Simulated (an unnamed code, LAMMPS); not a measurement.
**What do other settings change for liquid mixture of dimethyl sulfoxide and H2O at 300 K (89 atoms)?**

Density of this cell: 1.09 g/cm³. The cell holds 89 atoms: 16 C, 8 S, 11 O and 54 H. Its edges and angles: a = 10.111 Å, b = 10.111 Å, c = 10.111 Å, α = 90.0°, β = 90.0°, γ = 90.0°. 8 dimethyl sulfoxide, 3 H2O placed at random, at 1.09 g/cm³; overlaps pushed apart, then 10 ps at 450 K with MMFF94 bonds, angles, torsions, charges and radii (Halgren, J. Comput. Chem. 17, 490 (1996)) in harmonic and 12-6 forms; SPC/E water (Berendsen, Grigera and Straatsma, J. Phys. Chem. 91, 6269 (1987)). Snapshot after 20 ps at 300 K and fixed volume.

Geometry: as in the input.

Reference run: Kohn-Sham DFT, PBE+D4, PAW (set soft_2), plane waves (unnamed code), cutoff 420 eV, Γ point, fixed occupations.

```
r.m.s. force component                           : 0.7411 eV/Å
pressure                                         : 0.2264 GPa
gap (highest filled to lowest empty level) : 3.586 eV
SCF cycles                                       : 10
time                                             : 10 s on 4 threads of Arm Neoverse V1, shared host
```

**Question.** The same geometry is run again with each of these changes. How far do the results move, and how long does each run take?
- functional PBEsol+D4
- dispersion off
- cutoff 350 eV
- k-mesh 2×2×2

Each row is set against the plane-wave reference (Kohn-Sham DFT, PBE+D4, PAW (set soft_2), plane waves; r.m.s. force component 0.741 eV/Å). Energies are set beside the reference only for runs with its functional, potentials and electron count. The program adds a Pulay correction for the finite basis to its stress, so pressure follows the cutoff otherwise than in a code without one. Times are for 4 threads of Arm Neoverse V1, shared host. The reference's time includes grids, which some other runs skip.

```csv
run,"Δ force, r.m.s. (meV/Å)",share of r.m.s. force (%),Δ energy (meV/atom),Δ pressure (GPa),Δ gap (eV),cycles,time,host memory (GiB)
reference,-,-,-,-,-,10,10 s,1.0
functional PBEsol+D4,124,16.8,-,-0.418,-0.0423,10,9.1 s,1.0
dispersion off,6.65,0.897,-,0.700,0,10,7.7 s,1.0
cutoff 350 eV,18.8,2.54,21.9,0.111,-0.0019,10,7.3 s,0.83
k-mesh 2×2×2,3.74,0.504,-0.0914,-7.0e-4,-0.0278,10,59 s,4.6
```

Among the changes of functional, dispersion, potentials or spin set against this reference, functional PBEsol+D4 moves the forces most, by 124 meV/Å r.m.s. (17 %). Among numerical settings the force difference runs from 3.7 meV/Å (k-mesh 2×2×2) to 19 meV/Å (cutoff 350 eV). 

[Logs are printed without paths, hosts, clocks, repeated set-up lines and the standing remarks that a program may print on its own settings, such as how far it seeks lower states.]

[Hosts, paths, dates, database ids (printed as entryN), source tags and the programs' standing remarks are cut or masked in the printed files.]

[The MMFF94 radii named for the starting cell were scaled by 0.96; in molecules described by MMFF94, hydrogen bound to N, O or S took a small fixed 12-6 site in their place.]
